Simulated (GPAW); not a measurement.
## GaN: convergence and level of theory in optics

How far do the settings move the optical read-outs of GaN? The cell comes from an older database entry, whose edges can differ from later determinations, mostly by under a per cent.

Calculated with GPAW 26.7.0; DFT, PBE, plane-wave PAW (GPAW data sets), scalar-relativistic, RPA, optical limit.

The database entry behind the starting cell differs from later determinations by our own check (about 0.3 % short, ideal inner coordinate), so it need not match the best structure at ambient conditions.

### Step 1. Starting point

The structure is hexagonal, space group P6_3mc (No. 186). The conventional cell has a = 3.180 Å, b = 3.180 Å, c = 5.166 Å, α = 90.00°, β = 90.00°, γ = 120.00°. Ga has 4 N at 1.94 to 1.95 Å nearest. Nearest to N lie 4 Ga at 1.94 to 1.95 Å. Farther neighbours and most contacts between anions are not listed.

Structure file:

```cif
data_structure
_symmetry_space_group_name_H-M 'P6_3mc'
_symmetry_Int_Tables_number 186
_cell_length_a 3.1800
_cell_length_b 3.1800
_cell_length_c 5.1660
_cell_angle_alpha 90.000
_cell_angle_beta 90.000
_cell_angle_gamma 120.000
_cell_volume 45.24
loop_
_atom_site_label
_atom_site_type_symbol
_atom_site_symmetry_multiplicity
_atom_site_Wyckoff_symbol
_atom_site_fract_x
_atom_site_fract_y
_atom_site_fract_z
_atom_site_occupancy
Ga1 Ga 2 b 0.66667 0.33333 0.50000 1
N1 N 2 b 0.66667 0.33333 0.87500 1
```

### Step 2. Bands for the response

At the fixed density, many empty bands are solved on the mesh of the response, since the spectrum sums over them.

This step: DFT, PBE, plane-wave PAW (GPAW data sets), scalar-relativistic, bands at fixed density (GPAW 26.7.0).

nscf.py

```python
from ase.dft.bandgap import bandgap
from gpaw import GPAW, FermiDirac

calc = GPAW('gs.gpw').fixed_density(kpts={'size': (12, 12, 7), 'gamma': True}, nbands=41, convergence={'bands': 35},
                                    occupations=FermiDirac(0.001), txt='nscf.txt')
print('gap (eV)', bandgap(calc, output=None)[0])
print('direct gap (eV)', bandgap(calc, direct=True, output=None)[0])
print('top band over the Fermi level (eV)', min(calc.get_eigenvalues(kpt=k)[34] for k in range(len(calc.get_ibz_k_points()))) - calc.get_fermi_level())
calc.write('full.gpw', mode='all')
```

The run is started by

```console
$ OMP_NUM_THREADS=1 python nscf.py
```

Numbers of over 12 decimals in the logs are rounded to 6 here.

Output:

```text
Diagonalizing LCAO Hamiltonian
Converting LCAO to pw mode
convergence criteria:
- Maximum integral of absolute [eigenst]ate change: 4e-08 eV^2 / valence electron
maximum number of iterations: 150

SCF iterations
|iter     |      energy | eigst |  dens |
|iter:   1||             | +3.47 |       |
|iter:   2||             | +1.86 |       |
|iter:   3||             | +0.79 |       |
[...]
|iter:   9||             | -5.97 |       |
|iter:  10||             | -6.93 |       |
|iter:  11||             | -7.70c|       |
SCF steps: 11
  __  _  _
 | _ |_)|_||  |
 |__||  | ||/\| - 26.7.0

Versions:
  Python: 3.12.14
  ASE:    3.29.0
  Numpy:  2.5.5
  Scipy:  1.18.1
  Libxc:  7.0.0

Input parameters:
  mode=PW(ecut=550.0),
  convergence={'bands': 35},
  gpts=array([18, 18, 28]),
  kpts=MonkhorstPack(size=(12, 12, 7), gamma=True),
  maxiter=150,
  nbands=41,
  occupations=Occupations(name='fermi-dirac', width=0.001, fixmagmom=False),
  parallel={},
  xc=XC(name='PBE')

--- standard output ---
gap (eV) 2.021317
direct gap (eV) 2.021317
top band over the Fermi level (eV) 29.856967
```

Run time: 2.1 min. Hardware: 1 thread of Arm Neoverse V1, shared host; peak memory 0.28 GiB.

Read-outs, printed or worked out from the files:

| Quantity | Value |
| --- | --- |
| gap on the k-mesh | 2.021 eV |
| direct gap on the mesh | 2.021 eV |

### Step 3. Dielectric function, RPA

Local fields let the induced charge screen the field inside the cell, which as a rule lowers ε, most along directions where the density is uneven.

This step: DFT, PBE, plane-wave PAW (GPAW data sets), scalar-relativistic, RPA, optical limit (GPAW 26.7.0).

df.py

```python
from gpaw.response.df import DielectricFunction

df = DielectricFunction('full.gpw', frequencies={'type': 'nonlinear', 'domega0': 0.03, 'omega2': 8},
                        ecut=70,
                        eta=0.12,
                        nbands=35,
                        txt='df.txt')
for direction in ['x', 'z']:
    df.get_dielectric_function(xc='RPA', direction=direction, filename=f'df_{direction}.csv')
```

The run is started by

```console
$ OMP_NUM_THREADS=1 python df.py
```

Output:

```text
Using integrator: PointIntegrator
NonLinearFrequencyDescriptor(from 0.000 to 49.084 eV, 463 points)
Nonperiodic BCs:  [False False False]
Using integrator: PointIntegrator
NonLinearFrequencyDescriptor(from 0.000 to 49.084 eV, 463 points)
Nonperiodic BCs:  [False False False]

Calculating chi0 body with:
    Ground state adapter containing:
    Number of spins: 1
    Number of kpoints: 1008
    Number of irreducible kpoints: 112
    Number of completely occupied states: 8
    Number of partially occupied states: 8

    Linear response parametrization:
    q_c: [0.0, 0.0, 0.0]
[...]
Calculating chi0 optical extensions with:
    Ground state adapter containing:
    Number of spins: 1
    Number of kpoints: 1008
    Number of irreducible kpoints: 112
    Number of completely occupied states: 8
    Number of partially occupied states: 8

    Linear response parametrization:
    Number of frequency points: 463
    Planewave cutoff: 70.0
    Number of bands: 35
    Number of planewaves: 55
    Broadening (eta): 0.12
Integrating chi0 head and wings.

Symmetries of q_c:
    Direct symmetries (Uq -> q): 6
    Indirect symmetries (TUq -> q): 6
In total 12 allowed symmetries.

112 groups of equivalent kpoints. 88.888889% reduction.

Integral kind: spectral function wings
```

Run time: 16 s. Hardware: 1 thread; peak memory 0.27 GiB.

Numbers from this step:

```
electronic dielectric constant ε∞, mean over x, y and z (by symmetry where fewer were run) : 5.502
main peak of Im epsilon, first axis                                                        : 8.110 eV
```

The Im ε has structure finer than the step of the table below, so its rows give means over 0.5 eV, whole bins alone (the curve runs from 0 to 14.0 eV). Peaks (eV: height): E ∥ x 2.66: 1.76, 3.14: 1.93, 4.02: 2.40, 6.39: 6.85, 8.09: 7.37, 11.79: 5.45; E ∥ z 3.94: 2.90, 4.93: 3.76, 5.97: 10.2, 6.76: 8.73, 8.21: 6.94, 9.82: 4.28, 11.79: 7.27.

Values under the direct gap are tails of Lorentzian lines. Im ε against photon energy; means over each step:

```csv
photon energy (eV),E ∥ x,E ∥ z
0.5,0.0177,0.0183
1.0,0.0420,0.0427
1.5,0.105,0.0976
2.0,0.509,0.509
2.5,0.998,0.932
3.0,1.35,1.39
3.5,1.28,1.52
4.0,2.02,2.34
4.5,1.49,1.56
5.0,2.83,3.30
5.5,3.99,3.77
6.0,6.03,8.74
6.5,6.65,7.21
7.0,6.50,7.26
7.5,5.99,6.29
8.0,6.97,6.08
8.5,5.49,4.60
9.0,5.35,3.08
9.5,4.63,3.85
10.0,3.97,3.76
10.5,3.84,3.58
11.0,4.24,5.90
11.5,4.99,6.45
12.0,5.05,5.63
12.5,4.06,3.99
13.0,3.14,2.29
13.5,2.46,2.12
```

### Step 4. Scissors of 2 eV

A scissors shift moves all empty bands up rigidly, as a cheap stand-in for the quasiparticle correction.

df.py, as its differences from that of step 3:

```diff
@@ -6,2 +6,3 @@
                         nbands=35,
+                        eshift=2,
                         txt='df.txt')
```

The run is started by

```console
$ OMP_NUM_THREADS=1 python df.py
```

Output:

```text
Using integrator: PointIntegrator
NonLinearFrequencyDescriptor(from 0.000 to 49.084 eV, 463 points)
Nonperiodic BCs:  [False False False]
Using integrator: PointIntegrator
NonLinearFrequencyDescriptor(from 0.000 to 49.084 eV, 463 points)
Nonperiodic BCs:  [False False False]

Calculating chi0 body with:
    Ground state adapter containing:
    Number of spins: 1
    Number of kpoints: 1008
    Number of irreducible kpoints: 112
    Number of completely occupied states: 8
    Number of partially occupied states: 8

    Linear response parametrization:
    q_c: [0.0, 0.0, 0.0]
[...]
Calculating chi0 optical extensions with:
    Ground state adapter containing:
    Number of spins: 1
    Number of kpoints: 1008
    Number of irreducible kpoints: 112
    Number of completely occupied states: 8
    Number of partially occupied states: 8

    Linear response parametrization:
    Number of frequency points: 463
    Planewave cutoff: 70.0
    Number of bands: 35
    Number of planewaves: 55
    Broadening (eta): 0.12
Integrating chi0 head and wings.

Symmetries of q_c:
    Direct symmetries (Uq -> q): 6
    Indirect symmetries (TUq -> q): 6
In total 12 allowed symmetries.

112 groups of equivalent kpoints. 88.888889% reduction.

Integral kind: spectral function wings
```

Wall time 16 s (1 thread); peak memory 0.27 GiB.

This step gave:

```
electronic dielectric constant ε∞, mean over x, y and z (by symmetry where fewer were run) : 4.501
main peak of Im epsilon, first axis                                                        : 10.11 eV
```

The Im ε, E ∥ x has structure finer than the step of the table below, so its rows give means over 0.5 eV, whole bins alone (the curve runs from 0 to 14.0 eV). Peaks (eV: height): base run 2.66: 1.76, 3.14: 1.93, 4.02: 2.40, 6.39: 6.85, 8.09: 7.37, 11.79: 5.45; scissors of 2 eV 4.65: 1.76, 5.12: 1.92, 6.02: 2.40, 8.39: 6.87, 10.10: 7.39, 13.77: 5.46.

The runs together, line E ∥ x. Im ε, E ∥ x against photon energy; means over each step:

```
photon energy (eV)  base run  scissors of 2 eV
               0.5    0.0177           0.00555
               1.0    0.0420            0.0115
               1.5     0.105            0.0183
               2.0     0.509            0.0268
               2.5     0.998            0.0388
               3.0      1.35            0.0591
               3.5      1.28             0.120
               4.0      2.02             0.521
               4.5      1.49              1.01
               5.0      2.83              1.36
               5.5      3.99              1.29
               6.0      6.03              2.03
               6.5      6.65              1.50
               7.0      6.50              2.84
               7.5      5.99              4.00
               8.0      6.97              6.06
               8.5      5.49              6.68
               9.0      5.35              6.52
               9.5      4.63              6.02
              10.0      3.97              6.99
              10.5      3.84              5.52
              11.0      4.24              5.38
              11.5      4.99              4.65
              12.0      5.05              3.99
              12.5      4.06              3.85
              13.0      3.14              4.26
              13.5      2.46              5.01
```

ε∞ goes from 5.50 to 4.50 and the main peak goes from 8.11 to 10.1 eV, at about the same cost with the bands' step included (this step alone took 16 s, against 16 s).

### Step 5. Scissors of 3 eV

df.py, as its differences from that of step 4:

```diff
@@ -6,3 +6,3 @@
                         nbands=35,
-                        eshift=2,
+                        eshift=3,
                         txt='df.txt')
```

The run is started by

```console
$ OMP_NUM_THREADS=1 python df.py
```

Output:

```text
Using integrator: PointIntegrator
NonLinearFrequencyDescriptor(from 0.000 to 49.084 eV, 463 points)
Nonperiodic BCs:  [False False False]
Using integrator: PointIntegrator
NonLinearFrequencyDescriptor(from 0.000 to 49.084 eV, 463 points)
Nonperiodic BCs:  [False False False]

Calculating chi0 body with:
    Ground state adapter containing:
    Number of spins: 1
    Number of kpoints: 1008
    Number of irreducible kpoints: 112
    Number of completely occupied states: 8
    Number of partially occupied states: 8

    Linear response parametrization:
    q_c: [0.0, 0.0, 0.0]
[...]
Calculating chi0 optical extensions with:
    Ground state adapter containing:
    Number of spins: 1
    Number of kpoints: 1008
    Number of irreducible kpoints: 112
    Number of completely occupied states: 8
    Number of partially occupied states: 8

    Linear response parametrization:
    Number of frequency points: 463
    Planewave cutoff: 70.0
    Number of bands: 35
    Number of planewaves: 55
    Broadening (eta): 0.12
Integrating chi0 head and wings.

Symmetries of q_c:
    Direct symmetries (Uq -> q): 6
    Indirect symmetries (TUq -> q): 6
In total 12 allowed symmetries.

112 groups of equivalent kpoints. 88.888889% reduction.

Integral kind: spectral function wings
```

Elapsed: 16 s, on 1 thread; peak memory 0.27 GiB.

Numbers from this step:

```
electronic dielectric constant ε∞, mean over x, y and z (by symmetry where fewer were run) : 4.169
main peak of Im epsilon, first axis                                                        : 11.11 eV
```

The Im ε, E ∥ x has structure finer than the step of the table below, so its rows give means over 0.5 eV, whole bins alone (the curve runs from 0 to 14.0 eV). Peaks (eV: height): base run 2.66: 1.76, 3.14: 1.93, 4.02: 2.40, 6.39: 6.85, 8.09: 7.37, 11.79: 5.45; scissors of 3 eV 5.66: 1.77, 6.12: 1.92, 7.04: 2.42, 9.42: 6.84, 11.10: 7.40.

The runs together, line E ∥ x. The Im ε, E ∥ x by photon energy; means over each step:

| photon energy (eV) | base run | scissors of 3 eV |
| --- | --- | --- |
| 0.5 | 0.0177 | 0.00378 |
| 1.0 | 0.0420 | 0.00773 |
| 1.5 | 0.105 | 0.0121 |
| 2.0 | 0.509 | 0.0170 |
| 2.5 | 0.998 | 0.0231 |
| 3.0 | 1.35 | 0.0310 |
| 3.5 | 1.28 | 0.0425 |
| 4.0 | 2.02 | 0.0624 |
| 4.5 | 1.49 | 0.123 |
| 5.0 | 2.83 | 0.523 |
| 5.5 | 3.99 | 1.01 |
| 6.0 | 6.03 | 1.37 |
| 6.5 | 6.65 | 1.29 |
| 7.0 | 6.50 | 2.03 |
| 7.5 | 5.99 | 1.51 |
| 8.0 | 6.97 | 2.84 |
| 8.5 | 5.49 | 4.01 |
| 9.0 | 5.35 | 6.06 |
| 9.5 | 4.63 | 6.68 |
| 10.0 | 3.97 | 6.53 |
| 10.5 | 3.84 | 6.03 |
| 11.0 | 4.24 | 7.00 |
| 11.5 | 4.99 | 5.53 |
| 12.0 | 5.05 | 5.38 |
| 12.5 | 4.06 | 4.65 |
| 13.0 | 3.14 | 4.00 |
| 13.5 | 2.46 | 3.86 |

ε∞ goes from 5.50 to 4.17 and the main peak goes from 8.11 to 11.1 eV, at about the same cost with the bands' step included (this step alone took 16 s, against 16 s).

### Step 6. ALDA kernel

The adiabatic LDA kernel adds short-range exchange and correlation to the response; in crystals it binds no excitons.

This step: DFT, PBE, plane-wave PAW (GPAW data sets), scalar-relativistic, linear-response TDDFT with the ALDA kernel, optical limit (GPAW 26.7.0).

df.py

```python
from gpaw.response.df import DielectricFunction

df = DielectricFunction('full.gpw', frequencies={'type': 'nonlinear', 'domega0': 0.03, 'omega2': 8},
                        ecut=70,
                        eta=0.12,
                        nbands=35,
                        txt='df.txt')
for direction in ['x', 'z']:
    df.get_dielectric_function(xc='ALDA', direction=direction, filename=f'df_{direction}.csv')
```

The run is started by

```console
$ OMP_NUM_THREADS=1 python df.py
```

Output:

```text
Using integrator: PointIntegrator
NonLinearFrequencyDescriptor(from 0.000 to 49.084 eV, 463 points)
Nonperiodic BCs:  [False False False]
Using integrator: PointIntegrator
NonLinearFrequencyDescriptor(from 0.000 to 49.084 eV, 463 points)
Nonperiodic BCs:  [False False False]

Calculating chi0 body with:
    Ground state adapter containing:
    Number of spins: 1
    Number of kpoints: 1008
    Number of irreducible kpoints: 112
    Number of completely occupied states: 8
    Number of partially occupied states: 8

    Linear response parametrization:
    q_c: [0.0, 0.0, 0.0]
[...]
Calculating chi0 optical extensions with:
    Ground state adapter containing:
    Number of spins: 1
    Number of kpoints: 1008
    Number of irreducible kpoints: 112
    Number of completely occupied states: 8
    Number of partially occupied states: 8

    Linear response parametrization:
    Number of frequency points: 463
    Planewave cutoff: 70.0
    Number of bands: 35
    Number of planewaves: 55
    Broadening (eta): 0.12
Integrating chi0 head and wings.

Symmetries of q_c:
    Direct symmetries (Uq -> q): 6
    Indirect symmetries (TUq -> q): 6
In total 12 allowed symmetries.

112 groups of equivalent kpoints. 88.888889% reduction.

Integral kind: spectral function wings
```

It took 21 s on 1 thread; peak memory 0.62 GiB.

Read-outs, printed or worked out from the files:

| Item | Value |
| --- | --- |
| electronic dielectric constant ε∞, mean over x, y and z (by symmetry where fewer were run) | 5.679 |
| main peak of Im epsilon, first axis | 8.092 eV |

The Im ε, E ∥ x has structure finer than the step of the table below, so its rows give means over 0.5 eV, whole bins alone (the curve runs from 0 to 14.0 eV). Peaks (eV: height): base run 2.66: 1.76, 3.14: 1.93, 4.02: 2.40, 6.39: 6.85, 8.09: 7.37, 11.79: 5.45; ALDA kernel 2.66: 1.86, 3.14: 2.08, 4.02: 2.62, 6.39: 7.40, 8.09: 7.44, 11.79: 5.71.

The runs together, line E ∥ x. Table of Im ε, E ∥ x by photon energy; means over each step:

```
photon energy (eV)  base run  ALDA kernel
               0.5    0.0177       0.0189
               1.0    0.0420       0.0449
               1.5     0.105        0.111
               2.0     0.509        0.534
               2.5     0.998         1.06
               3.0      1.35         1.45
               3.5      1.28         1.38
               4.0      2.02         2.21
               4.5      1.49         1.67
               5.0      2.83         3.19
               5.5      3.99         4.59
               6.0      6.03         6.74
               6.5      6.65         7.14
               7.0      6.50         6.83
               7.5      5.99         6.17
               8.0      6.97         7.04
               8.5      5.49         5.43
               9.0      5.35         5.38
               9.5      4.63         4.77
              10.0      3.97         4.07
              10.5      3.84         3.99
              11.0      4.24         4.52
              11.5      4.99         5.32
              12.0      5.05         5.16
              12.5      4.06         3.97
              13.0      3.14         2.99
              13.5      2.46         2.34
```

ε∞ goes from 5.50 to 5.68 and the main peak goes from 8.11 to 8.09 eV, at about the same cost with the bands' step included (this step alone took 21 s, against 16 s).

### Step 7. ALDA kernel with scissors of 0.5 eV

df.py, as its differences from that of step 6:

```diff
@@ -6,2 +6,3 @@
                         nbands=35,
+                        eshift=0.5,
                         txt='df.txt')
```

The run is started by

```console
$ OMP_NUM_THREADS=1 python df.py
```

Output:

```text
Using integrator: PointIntegrator
NonLinearFrequencyDescriptor(from 0.000 to 49.084 eV, 463 points)
Nonperiodic BCs:  [False False False]
Using integrator: PointIntegrator
NonLinearFrequencyDescriptor(from 0.000 to 49.084 eV, 463 points)
Nonperiodic BCs:  [False False False]

Calculating chi0 body with:
    Ground state adapter containing:
    Number of spins: 1
    Number of kpoints: 1008
    Number of irreducible kpoints: 112
    Number of completely occupied states: 8
    Number of partially occupied states: 8

    Linear response parametrization:
    q_c: [0.0, 0.0, 0.0]
[...]
Calculating chi0 optical extensions with:
    Ground state adapter containing:
    Number of spins: 1
    Number of kpoints: 1008
    Number of irreducible kpoints: 112
    Number of completely occupied states: 8
    Number of partially occupied states: 8

    Linear response parametrization:
    Number of frequency points: 463
    Planewave cutoff: 70.0
    Number of bands: 35
    Number of planewaves: 55
    Broadening (eta): 0.12
Integrating chi0 head and wings.

Symmetries of q_c:
    Direct symmetries (Uq -> q): 6
    Indirect symmetries (TUq -> q): 6
In total 12 allowed symmetries.

112 groups of equivalent kpoints. 88.888889% reduction.

Integral kind: spectral function wings
```

Wall time 21 s (1 thread); peak memory 0.62 GiB.

Numbers from this step:

* electronic dielectric constant ε∞, mean over x, y and z (by symmetry where fewer were run): 5.347
* main peak of Im epsilon, first axis: 8.593 eV

[end of part 1 of 2]

[Machine, clock and banner lines and Python warnings are left out of the logs.]

[Logs are printed without paths, hosts, clocks, repeated set-up lines and the standing remarks that a program may print on its own settings, such as how far it seeks lower states.]

[Hosts, paths, dates, database ids (printed as entryN), source tags and the programs' standing remarks are cut or masked in the printed files.]
